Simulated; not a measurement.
# The complex V_F-Pt_Mg in MgF2 (P4_2/mnm) at charge +1, part 2 of 2

One charge state (+1) of a complex in MgF2 (P4_2/mnm), run in a cell of 72 host atoms with 1 site emptied and Pt put on another atom's site.

Plane-wave PAW DFT, PBEsol; relaxation and single points of a defect supercell at fixed charge in a uniform background.

So far: Starting point; Geometry, PBEsol.

## Step 3: Levels and charges at this geometry

Level of this step: plane-wave PAW DFT, PBEsol; single point of a charged defect supercell on the structure relaxed with PBEsol; PAW set soft_1.

The relaxed structure is kept and the sampling changed to a 2×2×2 shifted mesh. This run also reports how far each state near the gap is spread.

The sampling is now a 2×2×2 shifted mesh.

The input, qp1.point/input.yaml:

```yaml
crystal:
  checkpoint: "../qp1.relax.run"
  host: checkpoint
total_charge: 1
basis:
  ecutwfc: 420
  xc_grid: 2
hamiltonian:
  xc: pbesol
  pseudopotentials: { kind: paw, paw: { folder: soft_1 }, xc_functional: pbe }
kpoints:
  mp_grid: { grid: [2, 2, 2], shift: [0.5, 0.5, 0.5] }
scf:
  occupations: { method: fermi_dirac, width: 0.01 }
  max_iter: 80
output:
  forces: true
  eigenvalues: true
  charged_corrections:
    epsilon: [2.03, 2.03, 2.06]
    static_epsilon: [5.73, 5.73, 4.84]
    defect_position: [0.325866, 0.674134, 0.5]
  eigenstates: { localisation: true }
  populations: true
checkpoint:
  read: "../qp1.relax.run"
  write: "../qp1.point.run"
  compress: false
  write_wavefunctions: false
  write_every: 100000
```

On the command line:

```bash
$ dft run input.yaml --threads 4 --pin off --max-ram 15073MiB --backend cpu --events-out ev --progress --plain --runs-dir out
```

Numbers of over 12 decimals in the logs are rounded to 6 here.

What it wrote:

```text
[...]
Warning: at least one further symmetry operation maps every atom of the structure, as the run holds it, onto an atom to within 4.17e-5 (fractional), and is not used: no operation is sought that the atoms, as the run holds them, miss by more than 2.00e-5, [...]
crystal.checkpoint: the structure is that of <dir>, a `relax` run, at its step 6: its result, under pbesol at a charge of 1 e; 71 atoms read, 0 with a starting moment; crystal.structure_sha256 for this input is
[...]
Crystal: 71 atoms, lattice volume = 791.292 Å³
Basis set: ecut = 420 eV, 15483 PW (Γ), exchange–correlation on 128×128×128 points (8 copies of the dense FFT grid, shifted against one another)
Bands: 359, of which v1, the nominal top of the filled ones, is band 288 counted from 1 (287 counted from 0)
Symmetry: 1 space group operations
[...]
k-points: 4 of 8 (time reversal used)
[...]
Stability of the state it starts from, as read at its close in the unpolarized treatment: not read negative (Ritz values of 1 − χ₀K, real part plus size of imaginary part, from 1.1 to 1.3, by its mixing steps under no symmetry)
[...]
iter 1 solved again at ethr=8.51e-8 eV; its pass at ethr=3.10e-3 eV (dr2=4.90e-4 eV) is discarded
[...]
SCF iter   4: F=-94099.569932 eV  HF=-94099.569932 eV  |F-HF|=5.02e-9  |Δ(HF+E_count)|=   7.61e-8  Δρ=1.29e-6  dr2=1.32e-8  ethr=1.74e-11  ⟨swp⟩=5.0  Hψ=5192  notcnv=0
SCF 1 converged in 4 iterations: F = -94099.569932 eV  dr2 = 1.32e-8
[...]
SCF converged after 4 iterations
Free energy (F): -94099.569932 eV
[...]
Internal energy: -94099.569932 eV  (E = F + TS)
E sigma→0 (E₀):  -94099.569932 eV
Fermi energy:    5.630766 eV
[...]
--- Forces (eV/Å), atoms counted from 1 ---
  atom   1  Mg    -0.00080778     0.00108110    -0.00000950
  atom   2  Mg    -0.00000505     0.00018366     0.00020849
  [... 19 atoms left out ...]
  atom  22  F      0.00012584    -0.00020142    -0.00083035
  [... 2 atoms left out ...]
  atom  25  Pt     0.00427205    -0.00504995     0.00095496
  [... 1 atom left out ...]
  atom  27  F      0.00366240     0.00553652    -0.00454570
  atom  28  F     -0.00469018    -0.00352882    -0.00254387
  atom  29  F      0.00288533    -0.00156213     0.00049227
  [... 2 atoms left out ...]
  atom  32  F      0.00352398     0.00458179     0.00235221
  atom  33  F     -0.00003283    -0.00028833     0.00075185
  atom  34  F     -0.00626103    -0.00375601     0.00418873
  [... 26 atoms left out ...]
  atom  61  Mg    -0.00126984     0.00035643    -0.00273615
  [... 5 atoms left out ...]
  atom  67  Mg    -0.00076374     0.00096988     0.00291066
  [... 4 atoms left out ...]
  max |Σ_I F_I| component: 6.66e-5 eV/Å
[...]
F Makov-Payne    = n/a  (the rows are of the electrons' constant alone; dft place-levels tells what screens the charge)
[...]
--- Band table (eV) ---
[...]
[... further k-points left out ...]
--- Löwdin populations: 71 sites ---
  site symbol       q [e]
     0     Mg      8.3423
     1     Mg      8.3421
  [... 19 atoms left out ...]
    21      F      7.7743
  [... 2 atoms left out ...]
    24     Pt     17.0284
  [... 1 atom left out ...]
    26      F      7.5831
    27      F      7.5831
    28      F      7.7803
  [... 2 atoms left out ...]
    31      F      7.5831
    32      F      7.7743
    33      F      7.5831
  [... 26 atoms left out ...]
    60     Mg      8.3514
  [... 5 atoms left out ...]
    66     Mg      8.3514
  [... 4 atoms left out ...]
  spilling = 0.004266 (of n_electrons = 576.000000)
```

Wall time 76 s (4 threads of Arm Neoverse V2, shared host); peak memory 4.9 GiB; 5.1 min of CPU time.

Under PBEsol at a 2×2×2 shifted mesh the largest force component on this structure is 0.01 eV/Å.

From eigenstates.tsv, first k-point; energies on the run's zero. The participation number counts the atoms that a state is spread over, of 71; bands count from 0.

| spin | band | energy (eV) | occupation | participation | largest share on | share |
| --- | --- | --- | --- | --- | --- | --- |
| both | 282 | 2.300 | 2.00 | 32.1 | F29 | 0.07 |
| both | 283 | 2.575 | 2.00 | 2.3 | F29 | 0.66 |
| both | 284 | 3.829 | 2.00 | 1.9 | Pt25 | 0.72 |
| both | 285 | 4.223 | 2.00 | 1.8 | Pt25 | 0.73 |
| both | 286 | 4.235 | 2.00 | 1.7 | Pt25 | 0.77 |
| both | 287 | 4.598 | 2.00 | 2.0 | Pt25 | 0.70 |
| both | 288 | 6.662 | 0.00 | 2.5 | Pt25 | 0.61 |
| both | 289 | 8.639 | 0.00 | 8.8 | Pt25 | 0.28 |
| both | 290 | 10.187 | 0.00 | 64.8 | Pt25 | 0.04 |
| both | 291 | 10.703 | 0.00 | 38.5 | Pt25 | 0.08 |
| both | 292 | 11.067 | 0.00 | 56.2 | F22 | 0.03 |

Under PBEsol at the first k-point of a 2×2×2 shifted mesh, the highest filled state is spread over 2 of 71 atoms, and the lowest empty one, 2.06 eV above it, is spread over 2 of 71 atoms.

Löwdin populations of the atoms near the centre, and their excess over far atoms of the same element, which can also hold differences between inequivalent host sites (the log counts sites from 0):

| atom | distance from the centre (Å) | electrons | excess |
| --- | --- | --- | --- |
| Pt25 | 0.68 | 17.028 | - |
| F34 | 2.13 | 7.583 | -0.192 |
| F28 | 2.13 | 7.583 | -0.192 |
| F27 | 2.14 | 7.583 | -0.192 |
| F32 | 2.14 | 7.583 | -0.192 |
| Mg61 | 2.86 | 8.351 | 0.009 |
| Mg67 | 2.86 | 8.351 | 0.009 |
| F29 | 3.16 | 7.780 | 0.006 |

From the caveats of place-levels on the PBEsol run of this state at a 2×2×2 shifted mesh, each cut to its opening words:

- charge +1: the far atoms show a dipole or second moment of the defect's charge, for which the correction takes or leaves out 0.062 eV: further moments aren't read, and [...]
- charge +1: its displacements don't fall off away from the defect: farther atoms stand 0.04 Å off the host's places

## Step 4: Results

| Property | Result |
| --- | --- |
| charge | +1 |
| total moment | none, the run has no spin polarisation |
| energy gained in the first finished relaxation of this state as set up | 2.04 eV, from the randomly displaced start |
| largest displacement from the ideal sites | 0.32 Å |
| atoms nearest to the centre | Pt 0.68, F 2.13, F 2.13, F 2.14, F 2.14, Mg 2.86, Mg 2.86 Å |
| correction by place-levels, image charge and alignment (PBEsol) | 0.55 eV |
| highest filled state at the first k-point | spread over 2 of 71 atoms |
| lowest empty state at the first k-point | 2.06 eV above it, spread over 2 of 71 atoms |

In words: At charge +1 the cell relaxes by 2.04 eV from its start (a figure that depends in part on that start) in its first finished relaxation; after the last one (PBEsol) atoms stand up to 0.32 Å from the ideal sites; at the first k-point the highest filled state is spread over 2 of 71 atoms and the lowest empty one lies 2.06 eV above it. place-levels (PBEsol) holds charge +1 at 0 μB (lowest) and 2 μB (1.10 eV over the lowest), and puts (+2/+1) at 0.93 eV and (+1/0) at 3.64 eV above the valence top, with a gap of 6.89 eV. The energy fell by 2.042 eV from the randomly displaced start; against the sites as typed, Pt25 ends farthest off, by 0.32 Å, once the mean shift is taken out. Against a neutral run at the same places, place-levels reads the difference in charge as narrow (1.37 Å where it is widest against the cell, wide from 1.59 Å); the carrier so read can be that of either run. Keep in mind: PBEsol makes the gap too small and tends to spread out bound carriers; spin–orbit coupling, which can matter with heavy atoms, is left out.

[Logs are printed without paths, hosts, clocks, repeated set-up lines and the standing remarks that a program may print on its own settings, such as how far it seeks lower states.]

[Hosts, paths, dates, database ids (printed as entryN), source tags and the programs' standing remarks are cut or masked in the printed files.]

[A defect's name tells the site on which it was built; relaxed atoms can leave that site.]

[For some hosts the program warned that the k-mesh of the response run may be too coarse for force constants and the static dielectric constant; such warnings are not shown here.]
